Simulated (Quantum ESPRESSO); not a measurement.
# VBr3: magnetism against biaxial strain

Aim: follow moments and order energies of VBr3 with biaxial strain.

Method: PBE with U = 3.2 eV on V d (ortho-atomic projectors); plane waves with GBRV 1.5 PBE potentials, no spin-orbit coupling, in Quantum ESPRESSO 7.5.

**1. Set-up**

Symmetry: P6_3/mmc, No. 194, hexagonal system. Conventional cell: a = 9.943 Å, b = 9.943 Å, c = 3.363 Å, α = 90.00°, β = 90.00°, γ = 120.00°. Nearest to V lie 6 Br at 2.56 Å. Nearest to Br lie 2 V at 2.56 Å. Farther neighbours and most contacts between anions are not listed.

The cell comes from Materials Project 2023-11-01, a database of computed structures, and need not be the stable phase.

**2. Biaxial 0.96, ferro ++**

Lengths in the Cartesian xy plane scale by the factor; z is kept. Atoms keep their fractional places. Seeded atoms are those given a starting moment.

The input, pw.in:

```
&CONTROL
  calculation = 'scf'
  prefix = 'pwscf'
  outdir = './tmp'
  pseudo_dir = './pseudo'
  disk_io = 'nowf'
  tprnfor = .true.
  tstress = .true.
/
&SYSTEM
  ibrav = 0
  celldm(1) = 8
  nat = 8
  ntyp = 2
  ecutwfc = 40
  ecutrho = 280
  nbnd = 48
  occupations = 'smearing'
  smearing = 'fd'
  degauss = 0.00367493
  nspin = 2
  starting_magnetization(1) = 0.1538
  starting_magnetization(2) = 0
/
&ELECTRONS
  conv_thr = 1.6d-08
  electron_maxstep = 150
  mixing_beta = 0.3
/
ATOMIC_SPECIES
V      50.9415 v_pbe_v1.4.uspp.F.UPF
Br     79.9040 br_pbe_v1.4.uspp.F.UPF
CELL_PARAMETERS alat
   2.2546738735338    0.0000000000000    0.0000000000000
  -1.1273369367787    1.9526048517269    0.0000000000000
   0.0000000000000    0.0000000000000    0.7945105464435
ATOMIC_POSITIONS crystal
V       0.6666666700    0.3333333300    0.2500000000
V       0.3333333300    0.6666666700    0.7500000000
Br      0.4419500000    0.2209750000    0.7500000000
Br      0.7790250000    0.2209750000    0.7500000000
Br      0.7790250000    0.5580500000    0.7500000000
Br      0.5580500000    0.7790250000    0.2500000000
Br      0.2209750000    0.7790250000    0.2500000000
Br      0.2209750000    0.4419500000    0.2500000000
K_POINTS automatic
6 6 6 0 0 0
HUBBARD {ortho-atomic}
U V-3d 3.2000
```

Run with:

```
$ OMP_NUM_THREADS=1 mpirun -n 4 pw.x -nk 4 -in pw.in > pw.out
```

What it wrote:

```text
Program PWSCF v.7.5 starts

     Message from routine setup:
     using ibrav=0 with symmetry is DISCOURAGED, use correct ibrav instead

     K-points division:     npool     =       4
     Subspace diagonalization in iterative solution of the eigenvalue problem:

     bravais-lattice index     =            0
     lattice parameter (alat)  =       8.0000  a.u.
     unit-cell volume          =    1790.8851 (a.u.)^3
     number of atoms/cell      =            8
     number of atomic types    =            2
     number of electrons       =        68.00
     number of Kohn-Sham states=           48
     kinetic-energy cutoff     =      40.0000  Ry
     charge density cutoff     =     280.0000  Ry
     scf convergence threshold =      1.6E-08
     mixing beta               =       0.3000
     number of iterations used =            8  plain     mixing
     Exchange-correlation=  SLA  PW   PBX  PBC
                           (   1   4   3   4   0   0   0)
     Hubbard projectors: ortho-atomic
     Hubbard parameters of DFT+U (Dudarev formulation) in eV:
     U(V-3d) =  3.2000

     Internal variables: lda_plus_u =T, lda_plus_u_kind = 0

     Internal variables: orbital_resolved =F, hub_pot_fix =F, apply_U = F

     celldm(1)=   8.000000  celldm(2)=   0.000000  celldm(3)=   0.000000
     celldm(4)=   0.000000  celldm(5)=   0.000000  celldm(6)=   0.000000

     crystal axes: (cart. coord. in units of alat)
               a(1) = (   2.254674   0.000000   0.000000 )
               a(2) = (  -1.127337   1.952605   0.000000 )
               a(3) = (   0.000000   0.000000   0.794511 )

     reciprocal axes: (cart. coord. in units 2 pi/alat)
               b(1) = (  0.443523  0.256068 -0.000000 )
               b(2) = (  0.000000  0.512136  0.000000 )
               b(3) = (  0.000000 -0.000000  1.258637 )

     PseudoPot. # 1 for V  read from file:
     v_pbe_v1.4.uspp.F.UPF
     Pseudo is Ultrasoft + core correction, Zval = 13.0

     PseudoPot. # 2 for Br read from file:
     br_pbe_v1.4.uspp.F.UPF
     Pseudo is Ultrasoft + core correction, Zval =  7.0

     atomic species   valence    mass     pseudopotential
     V                13.00    50.94150     V ( 1.00)
     Br                7.00    79.90400     Br( 1.00)

     Starting magnetic structure
     atomic species   magnetization
     V               0.154
     Br              0.000

     24 Sym. Ops., with inversion, found (12 have fractional translation)

   Cartesian axes

     site n.     atom                  positions (alat units)
         1        V      tau(   1) = (   1.1273369   0.6508683   0.1986276  )
         2        V      tau(   2) = (  -0.0000000   1.3017366   0.5958829  )
         3        Br     tau(   3) = (   0.7473398   0.4314769   0.5958829  )
         4        Br     tau(   4) = (   1.5073340   0.4314769   0.5958829  )
         5        Br     tau(   5) = (   1.1273369   1.0896511   0.5958829  )
         6        Br     tau(   6) = (   0.3799971   1.5211280   0.1986276  )
         7        Br     tau(   7) = (  -0.3799971   1.5211280   0.1986276  )
         8        Br     tau(   8) = (  -0.0000000   0.8629537   0.1986276  )

     number of k points=    28  Fermi-Dirac smearing, width (Ry)=  0.0037
                       cart. coord. in units 2pi/alat
        k(    1) = (   0.0000000   0.0000000   0.0000000), wk =   0.0046296
        k(    2) = (   0.0000000   0.0000000   0.2097728), wk =   0.0092593
        k(    3) = (   0.0000000   0.0000000   0.4195455), wk =   0.0092593
        k(    4) = (   0.0000000   0.0000000  -0.6293183), wk =   0.0046296
        k(    5) = (   0.0000000   0.0853561   0.0000000), wk =   0.0277778
        [... 23 further k-points ...]

     Dense  grid:   141483 G-vectors     FFT dimensions: ( 100, 100,  36)

     Smooth grid:    61279 G-vectors     FFT dimensions: (  75,  75,  30)

     Generating pointlists ...
     new r_m :   0.2442 (alat units)  1.9533 (a.u.) for type    1
     new r_m :   0.2442 (alat units)  1.9533 (a.u.) for type    2

     Initial potential from superposition of free atoms

     starting charge      67.9974, renormalised to      68.0000

     negative rho (up, down):  8.811E-04 6.382E-04

     STARTING HUBBARD OCCUPATIONS:

     =================== HUBBARD OCCUPATIONS ===================
     ------------------------ ATOM    1 ------------------------
     Tr[ns(  1)] (up, down, total) =   3.00000  0.00000  3.00000
     Atomic magnetic moment for atom   1 =   3.00000
     [... lines left out ...]
     ------------------------ ATOM    2 ------------------------
     Tr[ns(  2)] (up, down, total) =   3.00000  0.00000  3.00000
     Atomic magnetic moment for atom   2 =   3.00000
     [... lines left out ...]
     Number of occupied Hubbard levels =    6.0000

     Atomic wfc used for Hubbard projectors are orthogonalized

     Starting wfcs are   44 randomized atomic wfcs +    4 random wfcs

     Self-consistent Calculation

     iteration #  1     ecut=    40.00 Ry     beta= 0.30
     Davidson diagonalization with overlap
     ethr =  1.00E-02,  avg # of iterations =  5.5

     =================== HUBBARD OCCUPATIONS ===================
     ------------------------ ATOM    1 ------------------------
     Tr[ns(  1)] (up, down, total) =   3.08501  0.57792  3.66293
     Atomic magnetic moment for atom   1 =   2.50709
     [... lines left out ...]
     ------------------------ ATOM    2 ------------------------
     Tr[ns(  2)] (up, down, total) =   3.08501  0.57792  3.66293
     Atomic magnetic moment for atom   2 =   2.50709
     [... lines left out ...]
     Number of occupied Hubbard levels =    7.3259

     Threshold (ethr) on eigenvalues was too large:
     Diagonalizing with lowered threshold

     Davidson diagonalization with overlap
     ethr =  1.88E-04,  avg # of iterations =  4.8

     negative rho (up, down):  0.000E+00 1.895E-03

     total energy              =    -571.27206275 Ry
     estimated scf accuracy    <       0.13590516 Ry

     total magnetization       =     4.00 Bohr mag/cell
     absolute magnetization    =     5.93 Bohr mag/cell

     iteration #  2     ecut=    40.00 Ry     beta= 0.30
     Davidson diagonalization with overlap
     ethr =  2.00E-04,  avg # of iterations =  2.3

     negative rho (up, down):  0.000E+00 2.761E-03

     total energy              =    -571.29890241 Ry
     estimated scf accuracy    <       0.05511597 Ry

     total magnetization       =     4.00 Bohr mag/cell
     absolute magnetization    =     5.42 Bohr mag/cell

     [... further iterations left out ...]

     iteration # 10     ecut=    40.00 Ry     beta= 0.30
     Davidson diagonalization with overlap
     ethr =  7.34E-10,  avg # of iterations =  2.0

     negative rho (up, down):  0.000E+00 4.772E-03

     total energy              =    -571.32404628 Ry
     estimated scf accuracy    <       0.00000026 Ry

     total magnetization       =     4.00 Bohr mag/cell
     absolute magnetization    =     5.75 Bohr mag/cell

     iteration # 11     ecut=    40.00 Ry     beta= 0.30
     Davidson diagonalization with overlap
     ethr =  3.79E-10,  avg # of iterations =  2.0

     negative rho (up, down):  0.000E+00 4.772E-03

     Magnetic moment per site  (integrated on atomic sphere of radius R)
     atom   1 (R=0.244)  charge= 10.9237  magn=  2.0464
     atom   2 (R=0.244)  charge= 10.9237  magn=  2.0464
     atom   3 (R=0.244)  charge=  4.7585  magn= -0.1101
     atom   4 (R=0.244)  charge=  4.7585  magn= -0.1101
     atom   5 (R=0.244)  charge=  4.7585  magn= -0.1101
     atom   6 (R=0.244)  charge=  4.7585  magn= -0.1101
     atom   7 (R=0.244)  charge=  4.7585  magn= -0.1101
     atom   8 (R=0.244)  charge=  4.7585  magn= -0.1101

     End of self-consistent calculation

     =================== HUBBARD OCCUPATIONS ===================
     ------------------------ ATOM    1 ------------------------
     Tr[ns(  1)] (up, down, total) =   3.01207  0.60677  3.61884
     Atomic magnetic moment for atom   1 =   2.40531
     [... lines left out ...]
     ------------------------ ATOM    2 ------------------------
     Tr[ns(  2)] (up, down, total) =   3.01207  0.60677  3.61884
     Atomic magnetic moment for atom   2 =   2.40531
     [... lines left out ...]
     Number of occupied Hubbard levels =    7.2377

     [... lines left out ...]
     the Fermi energy is     2.8370 ev

!    total energy              =    -571.32404655 Ry
     estimated scf accuracy    <       0.00000001 Ry
     smearing contrib. (-TS)   =      -0.00303908 Ry
     internal energy E=F+TS    =    -571.32100747 Ry

     The total energy is F=E-TS. E is the sum of the following terms:
     one-electron contribution =    -419.30124521 Ry
     hartree contribution      =     226.47939271 Ry
     xc contribution           =    -196.38756635 Ry
     ewald contribution        =    -182.43270378 Ry
     Hubbard energy            =       0.32111516 Ry

     total magnetization       =     4.00 Bohr mag/cell
     absolute magnetization    =     5.75 Bohr mag/cell

     convergence has been achieved in  11 iterations

     negative rho (up, down):  0.000E+00 4.772E-03

     Forces acting on atoms (cartesian axes, Ry/au):

     atom    1 type  1   force =     0.00000000    0.00000000   -0.00000000
     atom    2 type  1   force =    -0.00000000   -0.00000000    0.00000000
     atom    3 type  2   force =    -0.03757601   -0.02169452   -0.00000000
     atom    4 type  2   force =     0.03757601   -0.02169452    0.00000000
     atom    5 type  2   force =    -0.00000000    0.04338904   -0.00000000
     atom    6 type  2   force =     0.03757601    0.02169452    0.00000000
     atom    7 type  2   force =    -0.03757601    0.02169452   -0.00000000
     atom    8 type  2   force =    -0.00000000   -0.04338904    0.00000000

     Total force =     0.106281     Total SCF correction =     0.000142

     Computing stress (Cartesian axis) and pressure

     negative rho (up, down):  0.000E+00 4.772E-03
          total   stress  (Ry/bohr**3)                   (kbar)     P=       43.23
   0.00028950   0.00000000  -0.00000000           42.59        0.00       -0.00
   0.00000000   0.00028950  -0.00000000            0.00       42.59       -0.00
   0.00000000   0.00000000   0.00030258            0.00        0.00       44.51

=------------------------------------------------------------------------------=
   JOB DONE.
=------------------------------------------------------------------------------=
```

It took 4.7 min on 4 MPI ranks of Intel Xeon at 2.70GHz, shared host; peak memory 1.4 GiB.

Spin moment in the atom's sphere by atom:

| atom | spin moment in the atom's sphere (μB) |
| --- | --- |
| V1 | 2.05 |
| V2 | 2.05 |
| Br3 | -0.11 |
| Br4 | -0.11 |
| Br5 | -0.11 |
| Br6 | -0.11 |
| Br7 | -0.11 |
| Br8 | -0.11 |

Read from the output:

* smearing term TS: 0.04135 eV
* pressure: 4.323 GPa
* magnetization: 4 μB
* absolute magnetization: 5.747 μB
* final state: ferromagnetic

**3. Biaxial 0.96, antiferro +-**

Changes to pw.in since step 2:

```diff
@@ -13,6 +13,6 @@
   nat = 8
-  ntyp = 2
+  ntyp = 3
   ecutwfc = 40
   ecutrho = 280
-  nbnd = 48
+  nbnd = 46
   occupations = 'smearing'
@@ -22,3 +22,4 @@
   starting_magnetization(1) = 0.1538
-  starting_magnetization(2) = 0
+  starting_magnetization(2) = -0.1538
+  starting_magnetization(3) = 0
 /
@@ -30,3 +31,4 @@
 ATOMIC_SPECIES
-V      50.9415 v_pbe_v1.4.uspp.F.UPF
+V1     50.9415 v_pbe_v1.4.uspp.F.UPF
+V2     50.9415 v_pbe_v1.4.uspp.F.UPF
 Br     79.9040 br_pbe_v1.4.uspp.F.UPF
@@ -37,4 +39,4 @@
 ATOMIC_POSITIONS crystal
-V       0.6666666700    0.3333333300    0.2500000000
-V       0.3333333300    0.6666666700    0.7500000000
+V1      0.6666666700    0.3333333300    0.2500000000
+V2      0.3333333300    0.6666666700    0.7500000000
 Br      0.4419500000    0.2209750000    0.7500000000
@@ -48,2 +50,3 @@
 HUBBARD {ortho-atomic}
-U V-3d 3.2000
+U V1-3d 3.2000
+U V2-3d 3.2000
```

What it wrote:

```text
     [... lines left out ...]
Program PWSCF v.7.5 starts
     [... lines left out ...]
     number of atoms/cell      =            8
     [... lines left out ...]
     number of electrons       =        68.00
     number of Kohn-Sham states=           46
     kinetic-energy cutoff     =      40.0000  Ry
     charge density cutoff     =     280.0000  Ry
     scf convergence threshold =      1.6E-08
     [... lines left out ...]
     12 Sym. Ops. (no inversion) found ( 6 have fractional translation)
     [... lines left out ...]
     number of k points=    28  Fermi-Dirac smearing, width (Ry)=  0.0037
     [... lines left out ...]
     iteration # 13     ecut=    40.00 Ry     beta= 0.30
     [... lines left out ...]
     Magnetic moment per site  (integrated on atomic sphere of radius R)
     atom   1 (R=0.244)  charge= 10.9236  magn=  2.0492
     atom   2 (R=0.244)  charge= 10.9236  magn= -2.0492
     atom   3 (R=0.244)  charge=  4.7584  magn= -0.1054
     atom   4 (R=0.244)  charge=  4.7584  magn= -0.1054
     atom   5 (R=0.244)  charge=  4.7584  magn= -0.1054
     atom   6 (R=0.244)  charge=  4.7584  magn=  0.1054
     atom   7 (R=0.244)  charge=  4.7584  magn=  0.1054
     atom   8 (R=0.244)  charge=  4.7584  magn=  0.1054
     [... lines left out ...]
     Tr[ns(  1)] (up, down, total) =   3.01483  0.60493  3.61976
     [... lines left out ...]
     Tr[ns(  2)] (up, down, total) =   0.60494  3.01483  3.61977
     [... lines left out ...]
     the Fermi energy is     2.8746 ev
!    total energy              =    -571.32348508 Ry
     estimated scf accuracy    <          8.7E-09 Ry
     smearing contrib. (-TS)   =      -0.00182444 Ry
     [... lines left out ...]
     total magnetization       =    -0.00 Bohr mag/cell
     absolute magnetization    =     5.74 Bohr mag/cell
     convergence has been achieved in  13 iterations
     [... lines left out ...]
     Total force =     0.105273     Total SCF correction =     0.000110
     [... lines left out ...]
          total   stress  (Ry/bohr**3)                   (kbar)     P=       43.16
     [... lines left out ...]
```

Wall time 5.4 min (4 MPI ranks); peak memory 1.4 GiB; 21 min of CPU time.

Spin moment in the atom's sphere by atom:

| atom | spin moment in the atom's sphere (μB) |
| --- | --- |
| V1 | 2.05 |
| V2 | -2.05 |
| Br3 | -0.11 |
| Br4 | -0.11 |
| Br5 | -0.11 |
| Br6 | 0.11 |
| Br7 | 0.11 |
| Br8 | 0.11 |

Numbers from this step:

| Quantity | Value |
| --- | --- |
| smearing term TS | 0.02482 eV |
| pressure | 4.316 GPa |
| magnetization | 0 μB |
| absolute magnetization | 5.74 μB |
| final state | antiferromagnetic |

(Continued in part 2 of 2.)

[Logs and program files are shortened in this print: banners, set-up blocks, solver, clock and traceback lines can be left out without a mark of their own.]

[Logs are printed without paths, hosts, clocks, repeated set-up lines and the standing remarks that a program may print on its own settings, such as how far it seeks lower states.]

[Hosts, paths, dates, database ids (printed as entryN), source tags and the programs' standing remarks are cut or masked in the printed files.]

[Where a cell is said to come from a database of computed structures, the database is the Materials Project.]
